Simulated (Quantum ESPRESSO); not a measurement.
**NaTbS2: cost and accuracy of cutoff, mesh and threshold together**

Aim: see how far moments and order energies of NaTbS2 move with cutoff, mesh and threshold together, and what each rung costs.

Program: Quantum ESPRESSO 7.5. Level of theory: PBE; plane waves with SSSP 1.3 efficiency PBE potentials, no spin-orbit coupling (settings of the first rung). Results are calculated unless marked as measured.

## 1. Set-up

Symmetry: R-3m, No. 166, trigonal system. Conventional cell: a = 3.989 Å, b = 3.989 Å, c = 19.781 Å, α = 90.00°, β = 90.00°, γ = 120.00°. Na has 6 S at 2.91 Å nearest. Nearest to Tb lie 6 S at 2.76 Å. S has 3 Tb at 2.76 Å and 3 Na at 2.91 Å nearest. Farther neighbours and most contacts between anions are not listed.

As a file:

```cif
data_structure
_symmetry_space_group_name_H-M 'P 1'
_symmetry_Int_Tables_number 1
_cell_length_a 6.9843
_cell_length_b 6.9843
_cell_length_c 6.9843
_cell_angle_alpha 33.188
_cell_angle_beta 33.188
_cell_angle_gamma 33.188
_cell_volume 90.88
loop_
_atom_site_label
_atom_site_type_symbol
_atom_site_fract_x
_atom_site_fract_y
_atom_site_fract_z
_atom_site_occupancy
Na1 Na 0.50000 0.50000 0.50000 1
Tb2 Tb 0.00000 0.00000 0.00000 1
S3 S 0.74325 0.74325 0.74325 1
S4 S 0.25675 0.25675 0.25675 1
```

The cell comes from Materials Project 2023-11-01, a database of computed structures, and need not be the stable phase.

## 2. Rung 1, start ferro +

ASE passes magmoms on as starting_magnetization. pw.x reads values of 1 or more as Bohr magnetons; where all are smaller, it reads them as fractions of the valence charge.

Contents of pw.py:

```python
from ase import Atoms
from ase.calculators.espresso import Espresso, EspressoProfile

atoms = Atoms(['Na', 'Tb', 'S', 'S'],
    cell=[[1.99464817, 1.15161066, 6.59358693],
         [-1.99464817, 1.15161066, 6.59358693],
         [0.0, -2.30322132, 6.59358693]],
    scaled_positions=[[0.5, 0.5, 0.5],
         [0.0, 0.0, 0.0],
         [0.7432487, 0.7432487, 0.7432487],
         [0.2567513, 0.2567513, 0.2567513]],
    pbc=True,
    magmoms=[0.0, 6.0, 0.0, 0.0])
input_data = {
    'control': {'calculation': 'scf', 'prefix': 'pwscf', 'outdir': './tmp', 'disk_io': 'nowf', 'tprnfor': True, 'tstress': True},
    'system': {'ecutwfc': 28.0, 'ecutrho': 220.0, 'nbnd': 31, 'occupations': 'smearing', 'smearing': 'fd', 'degauss': 0.03674932, 'nspin': 2},
    'electrons': {'conv_thr': 4e-06, 'electron_maxstep': 150, 'mixing_beta': 0.3, 'mixing_ndim': 4},
}
atoms.calc = Espresso(
    profile=EspressoProfile(command='mpirun -n 4 pw.x -nk 4', pseudo_dir='pseudo'),
    pseudopotentials={'Tb': 'Tb.paw.z_19.atompaw.wentzcovitch.v1.2.upf', 'S': 's_pbe_v1.4.uspp.F.UPF', 'Na': 'na_pbe_v1.5.uspp.F.UPF'},
    input_data=input_data,
    kpts=(4, 4, 4),
    koffset=(0, 0, 0))
atoms.get_potential_energy()
energy = atoms.calc.results['free_energy']
print(f'free energy: {energy:.6f} eV')
print('site moments (muB):', atoms.get_magnetic_moments().round(3))
```

Contents of espresso.pwi:

```
&CONTROL
   calculation      = 'scf'
   tstress          = .true.
   tprnfor          = .true.
   outdir           = './tmp'
   prefix           = 'pwscf'
   disk_io          = 'nowf'
   pseudo_dir       = 'pseudo'
/
&SYSTEM
   nbnd             = 31
   ecutwfc          = 28.0
   ecutrho          = 220.0
   occupations      = 'smearing'
   degauss          = 0.03674932
   smearing         = 'fd'
   nspin            = 2
   starting_magnetization(1) = 0.0
   starting_magnetization(2) = 6.0
   starting_magnetization(3) = 0.0
   ntyp             = 3
   nat              = 4
   ibrav            = 0
/
&ELECTRONS
   electron_maxstep = 150
   conv_thr         = 4e-06
   mixing_beta      = 0.3
   mixing_ndim      = 4
/
&IONS
/
&CELL
/
&FCP
/
&RISM
/
ATOMIC_SPECIES
Na  22.98976928 na_pbe_v1.5.uspp.F.UPF
Tb  158.92535 Tb.paw.z_19.atompaw.wentzcovitch.v1.2.upf
S  32.06 s_pbe_v1.4.uspp.F.UPF

K_POINTS automatic
4 4 4  0 0 0

CELL_PARAMETERS angstrom
1.99464817000000 1.15161066000000 6.59358693000000
-1.99464817000000 1.15161066000000 6.59358693000000
0.00000000000000 -2.30322132000000 6.59358693000000

ATOMIC_POSITIONS angstrom
Na  0.0000000000 0.0000000000 9.8903803950  
Tb  0.0000000000 0.0000000000 0.0000000000  
S  0.0000000000 0.0000000000 14.7020247422  
S  -0.0000000000 -0.0000000000 5.0787360478
```

Started as:

```bash
OMP_NUM_THREADS=1 python3 pw.py > pw.log
```

The program printed:

```text
free energy: -11876.866329 eV
site moments (muB): [-1.000e-03  5.783e+00 -6.000e-03 -6.000e-03]

--- espresso.pwo ---
Program PWSCF v.7.5 starts

Warning: card &CELL ignored
Warning: card &FCP ignored
Warning: card &RISM ignored

     file Tb.paw.z_19.atompaw.wentzcovitch.v1.2.upf: wavefunction(s)  6S 0P 5D 0D 4F 0F renormalized
     Message from routine setup:
     using ibrav=0 with symmetry is DISCOURAGED, use correct ibrav instead

     K-points division:     npool     =       4
     Subspace diagonalization in iterative solution of the eigenvalue problem:

     bravais-lattice index     =            0
     lattice parameter (alat)  =      13.1984  a.u.
     unit-cell volume          =     613.2557 (a.u.)^3
     number of atoms/cell      =            4
     number of atomic types    =            3
     number of electrons       =        40.00
     number of Kohn-Sham states=           31
     kinetic-energy cutoff     =      28.0000  Ry
     charge density cutoff     =     220.0000  Ry
     scf convergence threshold =      4.0E-06
     mixing beta               =       0.3000
     number of iterations used =            4  plain     mixing
     Exchange-correlation=  SLA  PW   PBX  PBC
                           (   1   4   3   4   0   0   0)

     celldm(1)=  13.198383  celldm(2)=   0.000000  celldm(3)=   0.000000
     celldm(4)=   0.000000  celldm(5)=   0.000000  celldm(6)=   0.000000

     crystal axes: (cart. coord. in units of alat)
               a(1) = (   0.285591   0.164886   0.944061 )
               a(2) = (  -0.285591   0.164886   0.944061 )
               a(3) = (   0.000000  -0.329772   0.944061 )

     reciprocal axes: (cart. coord. in units 2 pi/alat)
               b(1) = (  1.750756  1.010799  0.353085 )
               b(2) = ( -1.750756  1.010799  0.353085 )
               b(3) = (  0.000000 -2.021599  0.353085 )

     PseudoPot. # 1 for Na read from file:
     na_pbe_v1.5.uspp.F.UPF
     Pseudo is Ultrasoft, Zval =  9.0

     PseudoPot. # 2 for Tb read from file:
     Tb.paw.z_19.atompaw.wentzcovitch.v1.2.upf
     Pseudo is Projector augmented-wave + core cor, Zval = 19.0

     PseudoPot. # 3 for S  read from file:
     s_pbe_v1.4.uspp.F.UPF
     Pseudo is Ultrasoft + core correction, Zval =  6.0

     atomic species   valence    mass     pseudopotential
     Na                9.00    22.98977     Na( 1.00)
     Tb               19.00   158.92535     Tb( 1.00)
     S                 6.00    32.06000     S ( 1.00)

     Starting magnetic structure
     atomic species   magnetization
     Na              0.000
     Tb              0.316
     S               0.000

     12 Sym. Ops., with inversion, found

   Cartesian axes

     site n.     atom                  positions (alat units)
         1        Na     tau(   1) = (   0.0000000   0.0000000   1.4160909  )
         2        Tb     tau(   2) = (   0.0000000   0.0000000   0.0000000  )
         3        S      tau(   3) = (   0.0000000   0.0000000   2.1050154  )
         4        S      tau(   4) = (  -0.0000000  -0.0000000   0.7271664  )

     number of k points=    13  Fermi-Dirac smearing, width (Ry)=  0.0367
                       cart. coord. in units 2pi/alat
        k(    1) = (   0.0000000   0.0000000   0.0000000), wk =   0.0156250
        k(    2) = (   0.0000000  -0.5053997   0.0882712), wk =   0.0937500
        k(    3) = (   0.0000000   1.0107993  -0.1765423), wk =   0.0468750
        k(    4) = (  -0.4376889  -0.2526998   0.1765423), wk =   0.0937500
        k(    5) = (  -0.4376889   1.2634991  -0.0882712), wk =   0.1875000
        [... 8 further k-points ...]

     Dense  grid:    33749 G-vectors     FFT dimensions: (  64,  64,  64)

     Smooth grid:    12329 G-vectors     FFT dimensions: (  45,  45,  45)

     Generating pointlists ...
     new r_m :   0.1720 (alat units)  2.2700 (a.u.) for type    1
     new r_m :   0.1628 (alat units)  2.1489 (a.u.) for type    2
     new r_m :   0.1628 (alat units)  2.1489 (a.u.) for type    3

     Initial potential from superposition of free atoms

     starting charge      39.9892, renormalised to      40.0000
     Starting wfcs are   45 randomized atomic wfcs
     Checking if some PAW data can be deallocated...

     Self-consistent Calculation

     iteration #  1     ecut=    28.00 Ry     beta= 0.30
     Davidson diagonalization with overlap
     ethr =  1.00E-02,  avg # of iterations =  7.3

     Threshold (ethr) on eigenvalues was too large:
     Diagonalizing with lowered threshold

     Davidson diagonalization with overlap
     ethr =  9.89E-04,  avg # of iterations =  1.4

     total energy              =    -872.71859143 Ry
     estimated scf accuracy    <       0.38848081 Ry

     total magnetization       =     5.16 Bohr mag/cell
     absolute magnetization    =     5.29 Bohr mag/cell

     iteration #  2     ecut=    28.00 Ry     beta= 0.30
     Davidson diagonalization with overlap
     ethr =  9.71E-04,  avg # of iterations =  2.5

     total energy              =    -872.78075220 Ry
     estimated scf accuracy    <       1.13033666 Ry

     total magnetization       =     6.47 Bohr mag/cell
     absolute magnetization    =     6.60 Bohr mag/cell

     [... further iterations left out ...]

     iteration # 11     ecut=    28.00 Ry     beta= 0.30
     Davidson diagonalization with overlap
     ethr =  2.05E-08,  avg # of iterations =  1.2

     total energy              =    -872.93364847 Ry
     estimated scf accuracy    <       0.00003610 Ry

     total magnetization       =     5.84 Bohr mag/cell
     absolute magnetization    =     5.88 Bohr mag/cell

     iteration # 12     ecut=    28.00 Ry     beta= 0.30
     Davidson diagonalization with overlap
     ethr =  2.05E-08,  avg # of iterations =  2.0

     Magnetic moment per site  (integrated on atomic sphere of radius R)
     atom   1 (R=0.172)  charge=  8.1909  magn= -0.0007
     atom   2 (R=0.163)  charge= 16.1606  magn=  5.7829
     atom   3 (R=0.163)  charge=  5.0448  magn= -0.0059
     atom   4 (R=0.163)  charge=  5.0448  magn= -0.0059

     End of self-consistent calculation

     [... lines left out ...]
     the Fermi energy is     7.6264 ev

!    total energy              =    -872.93365067 Ry
     estimated scf accuracy    <       0.00000096 Ry
     smearing contrib. (-TS)   =      -0.14755072 Ry
     internal energy E=F+TS    =    -872.78609995 Ry

     The total energy is F=E-TS. E is the sum of the following terms:
     one-electron contribution =    -243.78936242 Ry
     hartree contribution      =     139.66491383 Ry
     xc contribution           =     -57.25071164 Ry
     ewald contribution        =    -237.70489030 Ry
     one-center paw contrib.   =    -473.70604942 Ry

     total magnetization       =     5.85 Bohr mag/cell
     absolute magnetization    =     5.89 Bohr mag/cell

     convergence has been achieved in  12 iterations

     Forces acting on atoms (cartesian axes, Ry/au):

     atom    1 type  1   force =     0.00000000   -0.00000000   -0.00000000
     atom    2 type  2   force =     0.00000000    0.00000000    0.00000000
     atom    3 type  3   force =     0.00000000   -0.00000000    0.00449565
     atom    4 type  3   force =     0.00000000    0.00000000   -0.00449565

     Total force =     0.006358     Total SCF correction =     0.000845
     SCF correction compared to forces is large: reduce conv_thr to get better values

     Computing stress (Cartesian axis) and pressure

          total   stress  (Ry/bohr**3)                   (kbar)     P=      -11.04
  -0.00007341   0.00000000  -0.00000000          -10.80        0.00       -0.00
  -0.00000000  -0.00007341   0.00000000           -0.00      -10.80        0.00
   0.00000000  -0.00000000  -0.00007829            0.00       -0.00      -11.52

=------------------------------------------------------------------------------=
   JOB DONE.
=------------------------------------------------------------------------------=
```

Elapsed: 41 s, on 4 MPI ranks of Arm Neoverse V1, shared host; peak memory 0.74 GiB; 2.7 min of CPU time.

Spin moment in the atom's sphere by atom:

```csv
atom,spin moment in the atom's sphere (μB)
Na1,0.00
Tb2,5.78
S3,-0.01
S4,-0.01
```

Numbers from this step:

| Item | Value |
| --- | --- |
| magnetization | 5.846 μB |
| final state | ferromagnetic |

## 3. Rung 2, start ferro +

pw.py: that of step 2 with these lines changed.

```diff
@@ -15,4 +15,4 @@
     'control': {'calculation': 'scf', 'prefix': 'pwscf', 'outdir': './tmp', 'disk_io': 'nowf', 'tprnfor': True, 'tstress': True},
-    'system': {'ecutwfc': 28.0, 'ecutrho': 220.0, 'nbnd': 31, 'occupations': 'smearing', 'smearing': 'fd', 'degauss': 0.03674932, 'nspin': 2},
-    'electrons': {'conv_thr': 4e-06, 'electron_maxstep': 150, 'mixing_beta': 0.3, 'mixing_ndim': 4},
+    'system': {'ecutwfc': 38.0, 'ecutrho': 300.0, 'nbnd': 31, 'occupations': 'smearing', 'smearing': 'fd', 'degauss': 0.03674932, 'nspin': 2},
+    'electrons': {'conv_thr': 4e-07, 'electron_maxstep': 150, 'mixing_beta': 0.3, 'mixing_ndim': 4},
 }
```

Started as:

```bash
OMP_NUM_THREADS=1 python3 pw.py > pw.log
```

The program printed:

```text
     [... lines left out ...]
free energy: -11877.204279 eV
site moments (muB): [-1.000e-03  5.779e+00 -6.000e-03 -6.000e-03]
--- espresso.pwo ---
Program PWSCF v.7.5 starts
     [... lines left out ...]
     number of atoms/cell      =            4
     [... lines left out ...]
     number of electrons       =        40.00
     number of Kohn-Sham states=           31
     kinetic-energy cutoff     =      38.0000  Ry
     charge density cutoff     =     300.0000  Ry
     scf convergence threshold =      4.0E-07
     [... lines left out ...]
     12 Sym. Ops., with inversion, found
     [... lines left out ...]
     number of k points=    13  Fermi-Dirac smearing, width (Ry)=  0.0367
     [... lines left out ...]
     iteration # 13     ecut=    38.00 Ry     beta= 0.30
     [... lines left out ...]
     Magnetic moment per site  (integrated on atomic sphere of radius R)
     atom   1 (R=0.172)  charge=  8.1900  magn= -0.0007
     atom   2 (R=0.163)  charge= 16.1611  magn=  5.7788
     atom   3 (R=0.163)  charge=  5.0453  magn= -0.0057
     atom   4 (R=0.163)  charge=  5.0453  magn= -0.0057
     [... lines left out ...]
     the Fermi energy is     7.6153 ev
!    total energy              =    -872.95848956 Ry
     estimated scf accuracy    <       0.00000001 Ry
     smearing contrib. (-TS)   =      -0.14799771 Ry
     [... lines left out ...]
     total magnetization       =     5.84 Bohr mag/cell
     absolute magnetization    =     5.88 Bohr mag/cell
     convergence has been achieved in  13 iterations
     [... lines left out ...]
     Total force =     0.006611     Total SCF correction =     0.000001
     [... lines left out ...]
          total   stress  (Ry/bohr**3)                   (kbar)     P=       17.56
     [... lines left out ...]
```

The job ended after 68 s (4 MPI ranks; peak memory 1.1 GiB).

Spin moment in the atom's sphere by atom:

```csv
atom,spin moment in the atom's sphere (μB)
Na1,0.00
Tb2,5.78
S3,-0.01
S4,-0.01
```

Read from the output:

| Quantity | Value |
| --- | --- |
| magnetization | 5.842 μB |
| final state | ferromagnetic |

[end of part 1 of 2]

[Logs and program files are shortened in this print: banners, set-up blocks, solver, clock and traceback lines can be left out without a mark of their own.]

[Logs are printed without paths, hosts, clocks, repeated set-up lines and the standing remarks that a program may print on its own settings, such as how far it seeks lower states.]

[Hosts, paths, dates, database ids (printed as entryN), source tags and the programs' standing remarks are cut or masked in the printed files.]

[Where a cell is said to come from a database of computed structures, the database is the Materials Project.]
